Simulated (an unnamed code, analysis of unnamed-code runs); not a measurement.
# MgH2 (P4_2/mnm), nudged elastic band: V_H hop (2.7 Å) (q = 0), part 4 of 4

How high is the barrier when H changes place in MgH2 (P4_2/mnm)? The case: V_H hop (2.7 Å), charge 0, in a cell of 72 host atoms with 1 H taken out.

unnamed code; plane-wave PAW DFT, PBEsol; nudged elastic band between two relaxed defect structures.

So far: The structure; Relaxation of the start point, charge 0; Relaxation of the end point, charge 0; Nudged elastic band, charge 0.

## 4. Nudged elastic band, charge 0 (continued)

Track of the atom that was set to move:

```
image  x (Å)  y (Å)  z (Å)  nearest neighbour  distance (Å)
    0  3.126  7.586  6.012                 Mg         1.929
    1  3.378  7.242  5.904                 Mg         1.938
    2  3.583  6.846  5.675                 Mg         1.891
    3  3.698  6.441  5.387                 Mg         1.849
    4   3.76  6.079  5.054                 Mg         1.852
    5  3.763  5.732  4.714                 Mg         1.901
    6  3.616  5.378  4.507                 Mg         1.926
```

The band met its tolerance of 0.04 eV/Å after 7 iterations, with image 3 on top (the start counts as 0). H32, which moves farthest between the ends, has 3 Mg at 1.93 to 1.95 Å nearest at the start and 2 Mg at 1.85 to 2.05 Å at the top.

## 5. Single point at the start point, PBEsol, denser k-mesh

Three single points on a mesh of more k-points (start, top, end) test the sampling. The start is shown; top and end are run alike.

This step: plane-wave PAW DFT, PBEsol; single point of a defect supercell on a structure of the PBEsol path.

File q0_M1.start.mesh/input.yaml:

```yaml
crystal:
  lattice:
    - [8.95437031, 0.0, 0.0]
    - [0.0, 8.95437031, 0.0]
    - [0.0, 0.0, 9.0232221]
  atoms:
    - { symbol: Mg, position: [0.24918064, 0.25060927, 0.16646173] }
    - { symbol: Mg, position: [0.00042962, 0.00048194, -2.384e-05] }
[... 22 atom lines left out ...]
    - { symbol: Mg, position: [0.25108164, 0.74969638, 0.49974647] }
[... 1 atom line left out ...]
    - { symbol: H, position: [0.34892906, 0.84731027, 0.33337068] }
    - { symbol: H, position: [0.15379589, 0.65127373, 0.33330044] }
    - { symbol: H, position: [0.09858341, 0.90188361, 0.49999131] }
    - { symbol: Mg, position: [0.25017133, 0.75018021, 0.83311508] }
[... 1 atom line left out ...]
    - { symbol: H, position: [0.34906406, 0.84721652, 0.6663235] }
    - { symbol: H, position: [0.40221861, 0.5984444, 0.8343617] }
    - { symbol: H, position: [0.15369679, 0.65134527, 0.66602486] }
[... 14 atom lines left out ...]
    - { symbol: Mg, position: [0.49952486, 0.00136404, 0.66637872] }
[... 15 atom lines left out ...]
    - { symbol: H, position: [0.59786624, 0.90458927, 0.49980091] }
[... 1 atom line left out ...]
    - { symbol: Mg, position: [0.49967431, 0.50096681, 0.66835943] }
[... 2 atom lines left out ...]
    - { symbol: H, position: [0.65057338, 0.65425873, 0.66699898] }
    - { symbol: H, position: [0.59754862, 0.903744, 0.83317578] }
basis:
  ecutwfc: 420
  xc_grid: 2
hamiltonian:
  xc: pbesol
kpoints:
  mp_grid: { grid: [2, 2, 2], shift: [0.5, 0.5, 0.5] }
magnetization:
  spin_polarized: true
  initial_magnetization: 1
  spin_locking: { lock_magnetization: hard }
scf:
  occupations: { method: fixed }
  max_iter: 100
output:
  forces: true
  eigenvalues: true
checkpoint:
  write: "../q0_M1.start.mesh.run"
  compress: false
  write_wavefunctions: false
  write_every: 100000
```

The run is started by

```bash
> dft run input.yaml --threads 4 --pin off --max-ram 7536MiB --backend cpu --events-out ev --progress --plain --runs-dir out
```

Numbers of over 12 decimals in the logs are rounded to 6 here.

Output:

```text
[...]
Crystal: 71 atoms, lattice volume = 723.489 Å³
Basis set: ecut = 420 eV, 14111 PW (Γ), exchange–correlation on 120×120×128 points (8 copies of the dense FFT grid, shifted against one another)
Bands: 215, of which v1, the nominal top of the filled ones, is band 144 counted from 1 (143 counted from 0)
Symmetry: 1 space group operations
[...]
k-points: 4 of 8 (time reversal used)
[...]
Starting moments: Σ|m| = 1 μB on 71 of 71 sites
[...]
SCF iter   1: F=—  HF=-46651.211858 eV  |F-HF|=—  |Δ(HF+E_count)|=         —  Δρ=3.94e-2 (↑3.91e-2 ↓3.94e-2)  dr2=4.01e1  dr2_m=4.80e-2  M=1.000 μB ∫|m|=1.007 μB  β_m=0.30  ethr=3.10e-3  ⟨swp⟩=5.0  Hψ=6247  notcnv=0  defer=530
[...]
atom   1  Mg     0.00004266     0.00010905    -0.00417402
  atom   2  Mg    -0.00180935    -0.00000239     0.00019929
  [... 22 atoms left out ...]
  atom  25  Mg     0.00124300    -0.00207915     0.00163281
  [... 1 atom left out ...]
  atom  27  H      0.00221636    -0.00287809    -0.00165878
  [... 2 atoms left out ...]
  atom  30  Mg     0.00277385     0.00324472    -0.00142202
  [... 1 atom left out ...]
  atom  32  H     -0.00086115    -0.00303067    -0.00264040
  atom  33  H     -0.00001792    -0.00012867    -0.00321483
  atom  34  H      0.00197726    -0.00041080     0.00275456
  [... 14 atoms left out ...]
  atom  49  Mg     0.00182738    -0.00147463     0.00198721
  [... 15 atoms left out ...]
  atom  65  H      0.00337711     0.00130246     0.00042573
  [... 1 atom left out ...]
  atom  67  Mg     0.00360221    -0.00043220    -0.00365519
  [... 2 atoms left out ...]
  atom  70  H     -0.00581802    -0.00136543     0.00008116
  [... 1 atom left out ...]
  max |Σ_I F_I| component: 4.20e-6 eV/Å
--- Band table (eV; the first three rows and the last of 8) ---
[...]
[... further k-points left out ...]
[key lines of the parts left out:]
SCF converged after 8 iterations
Magnetization: 1.0000 μB (144.0000 up, 143.0000 down)
Free energy (F): -46636.492734 eV
Fermi energy:    4.137525 (↑ 4.137525, ↓ 1.931272) eV
```

The job ended after 45 s (4 threads of Arm Neoverse V2, shared host; peak memory 3.1 GiB; 2.9 min of CPU time).

This step gave:

* free energy: -46636.4927 eV
* total moment: 1 μB
* integral of the absolute spin density: 1.030 μB
* spin contamination: 0.002144

## 6. Barrier from single points, PBEsol, denser k-mesh

Analysis of the runs above: barrier from PBEsol single points on the PBEsol path.

It gives:

```
barrier forward  : 0.7097 eV
barrier backward : 0.7097 eV
end less start   : -2.85e-5 eV
```

This gives 0.710 eV against the band's 0.709 eV (backward 0.710 against 0.712 eV). This mesh holds only the band's own point and its sign variants, so it tests the average over those and no finer sampling.

## 7. Single point at the start point, LDA

Three single points with LDA show how much the barrier depends on that choice; lattice and path are kept. The start is shown; top and end are run alike.

This step: plane-wave PAW DFT, LDA; single point of a defect supercell on a structure of the PBEsol path.

q0_M1.start.lda/input.yaml, as its differences from q0_M1.start.mesh/input.yaml of step 5:

```diff
@@ -32,5 +32,5 @@
 hamiltonian:
-  xc: pbesol
+  xc: lda
 kpoints:
-  mp_grid: { grid: [2, 2, 2], shift: [0.5, 0.5, 0.5] }
+  mp_grid: { grid: [1, 1, 1], shift: [0.25, 0.25, 0.25] }
 magnetization:
@@ -46,3 +46,3 @@
 checkpoint:
-  write: "../q0_M1.start.mesh.run"
+  write: "../q0_M1.start.lda.run"
   compress: false
```

Output:

```text
[...]
Crystal: 71 atoms, lattice volume = 723.489 Å³
Basis set: ecut = 420 eV, 14111 PW (Γ), exchange–correlation on 120×120×128 points (8 copies of the dense FFT grid, shifted against one another)
Bands: 215, of which v1, the nominal top of the filled ones, is band 144 counted from 1 (143 counted from 0)
Symmetry: 1 space group operations
[...]
k-points: 1
[...]
Starting moments: Σ|m| = 1 μB on 71 of 71 sites
[...]
SCF iter   1: F=—  HF=-46401.232301 eV  |F-HF|=—  |Δ(HF+E_count)|=         —  Δρ=3.87e-2 (↑3.85e-2 ↓3.87e-2)  dr2=3.85e1  dr2_m=4.81e-2  M=1.000 μB ∫|m|=1.013 μB  β_m=0.30  ethr=3.10e-3  ⟨swp⟩=5.0  Hψ=1357  notcnv=0  defer=132
[...]
--- Forces (eV/Å), atoms counted from 1 ---
  atom   1  Mg    -0.00046304     0.00028448    -0.00391221
  atom   2  Mg    -0.00215453     0.00030145     0.00015729
  [... 22 atoms left out ...]
  atom  25  Mg    -0.02756426     0.02663496     0.00153651
  [... 1 atom left out ...]
  atom  27  H      0.00207445    -0.00435486     0.00203746
  [... 2 atoms left out ...]
  atom  30  Mg     0.00357620     0.00002853     0.00433437
  [... 1 atom left out ...]
  atom  32  H      0.00092146    -0.00451767    -0.00193627
  atom  33  H      0.00110242    -0.00295460    -0.00130895
  atom  34  H      0.00325508    -0.00005712    -0.00086857
  [... 14 atoms left out ...]
  atom  49  Mg     0.00439862     0.00242989     0.00307953
  [... 15 atoms left out ...]
  atom  65  H     -0.00190790     0.00276573     0.00382559
  [... 1 atom left out ...]
  atom  67  Mg     0.01474974    -0.01565273     0.02317819
  [... 2 atoms left out ...]
  atom  70  H     -0.00588522     0.00624000    -0.00461473
  [... 1 atom left out ...]
  max |Σ_I F_I| component: 1.11e-6 eV/Å
--- Band table (eV) ---
[...]
[key lines of the parts left out:]
SCF converged after 8 iterations
Magnetization: 1.0000 μB (144.0000 up, 143.0000 down)
Free energy (F): -46386.042514 eV
Fermi energy:    4.092379 (↑ 4.092379, ↓ 1.825296) eV
```

Wall time 13 s (4 threads); peak memory 1.6 GiB.

Read from the output:

| Property | Result |
| --- | --- |
| free energy | -46386.0425 eV |
| total moment | 1 μB |
| integral of the absolute spin density | 1.013 μB |
| spin contamination | 0.001180 |

## 8. Barrier from single points, LDA

Analysis of the runs above: barrier from LDA single points on the PBEsol path.

It gives:

| Item | Value |
| --- | --- |
| barrier forward | 0.6837 eV |
| barrier backward | 0.6888 eV |
| end less start | -0.005110 eV |

This gives 0.684 eV against the band's 0.709 eV.

## 9. Single point at the start point, r2SCAN

Three single points with a meta-GGA, at its higher cutoff of 500 eV, show what it does to the barrier on the path found. The start is shown; top and end are run alike.

This step: plane-wave PAW DFT, r2SCAN; single point of a defect supercell on a structure of the PBEsol path.

q0_M1.start.r2scan/input.yaml, as its differences from q0_M1.start.lda/input.yaml of step 7:

```diff
@@ -29,6 +29,6 @@
 basis:
-  ecutwfc: 420
+  ecutwfc: 500
   xc_grid: 2
 hamiltonian:
-  xc: lda
+  xc: r2scan
 kpoints:
@@ -46,3 +46,3 @@
 checkpoint:
-  write: "../q0_M1.start.lda.run"
+  write: "../q0_M1.start.r2scan.run"
   compress: false
```

Output:

```text
[...]
Warning: This run holds its total moment fixed (magnetization.spin_locking.lock_magnetization: hard) and mixes its density by anderson or broyden (scf.mixing.algorithm, typed or taken by auto). [...]
[...]
Crystal: 71 atoms, lattice volume = 723.489 Å³
Basis set: ecut = 500 eV, 18381 PW (Γ), exchange–correlation on 144×144×144 points (8 copies of the dense FFT grid, shifted against one another)
Bands: 215, of which v1, the nominal top of the filled ones, is band 144 counted from 1 (143 counted from 0)
Symmetry: 1 space group operations
[...]
k-points: 1
[...]
Starting moments: Σ|m| = 1 μB on 71 of 71 sites
[...]
--- Forces (eV/Å), atoms counted from 1 ---
  atom   1  Mg     0.00329886     0.00440563    -0.00012440
  atom   2  Mg    -0.00394175     0.00025392    -0.00010844
  [... 22 atoms left out ...]
  atom  25  Mg    -0.00583204     0.00444088     0.00170107
  [... 1 atom left out ...]
  atom  27  H     -0.00817711    -0.00520675    -0.00080321
  [... 2 atoms left out ...]
  atom  30  Mg     0.00902375    -0.00358100    -0.00598090
  [... 1 atom left out ...]
  atom  32  H     -0.01076592    -0.00494922     0.00088812
  atom  33  H      0.00953425    -0.01113397     0.00889862
  atom  34  H      0.00340416     0.01065189     0.00255292
  [... 14 atoms left out ...]
  atom  49  Mg     0.00486556    -0.00412057    -0.00324718
  [... 15 atoms left out ...]
  atom  65  H     -0.00462795     0.01354632     0.00228918
  [... 1 atom left out ...]
  atom  67  Mg    -0.00025102    -0.00020140    -0.00267826
  [... 2 atoms left out ...]
  atom  70  H      0.00970670     0.00962764     0.00038337
  [... 1 atom left out ...]
  max |Σ_I F_I| component: 1.74e-2 eV/Å
--- Band table (eV) ---
[...]
[key lines of the parts left out:]
SCF converged after 13 iterations
Magnetization: 1.0000 μB (144.0000 up, 143.0000 down)
Free energy (F): -47000.850307 eV
Fermi energy:    3.996527 (↑ 3.996527, ↓ 1.585711) eV
```

Run time: 36 s. Hardware: 4 threads; peak memory 2.4 GiB; 2.3 min of CPU time.

Read from the output:

- free energy: -47000.8503 eV
- total moment: 1 μB
- integral of the absolute spin density: 1.071 μB
- spin contamination: 0.002524

## 10. Barrier from single points, r2SCAN

Analysis of the runs above: barrier from r2SCAN single points on the PBEsol path.

It gives:

```yaml
barrier_forward: 0.9037 eV
barrier_backward: 0.9051 eV
end_less_start: -0.001407 eV
```

This gives 0.904 eV against the band's 0.709 eV.

## 11. Summary of results

| Item | Value |
| --- | --- |
| barrier forward | 0.71 eV |
| barrier backward | 0.71 eV |
| end less start | 0.00 eV |
| hop length | 2.72 Å |
| band iterations, as the log counts them | 7 |
| barrier from single points, PBEsol, denser k-mesh | 0.71 eV |
| barrier from single points, LDA | 0.68 eV |
| barrier from single points, r2SCAN | 0.90 eV |

What this shows: The top of the band lies 0.71 eV above the start and 0.71 eV above the end, which are alike in energy and neighbours. For hydrogen, zero-point energy and tunnelling change the rate much, so no rate follows from this barrier alone. At the top H32 stands 1.85 Å from its nearest Mg, 0.08 Å closer than at the start. Across functionals on this path (PBEsol 0.709, LDA 0.684 and r2SCAN 0.904 eV) the forward values spread by 0.220 eV. The order of the top as a saddle was not checked for all atoms, so a bent path could be lower. What this leaves open: one k-point off the zone centre stands for the whole zone; periodic copies of the defect are only 9.0 Å apart; PBEsol makes the gap too small and tends to spread out bound carriers.

[Logs are printed without paths, hosts, clocks, repeated set-up lines and the standing remarks that a program may print on its own settings, such as how far it seeks lower states.]

[Hosts, paths, dates, database ids (printed as entryN), source tags and the programs' standing remarks are cut or masked in the printed files.]
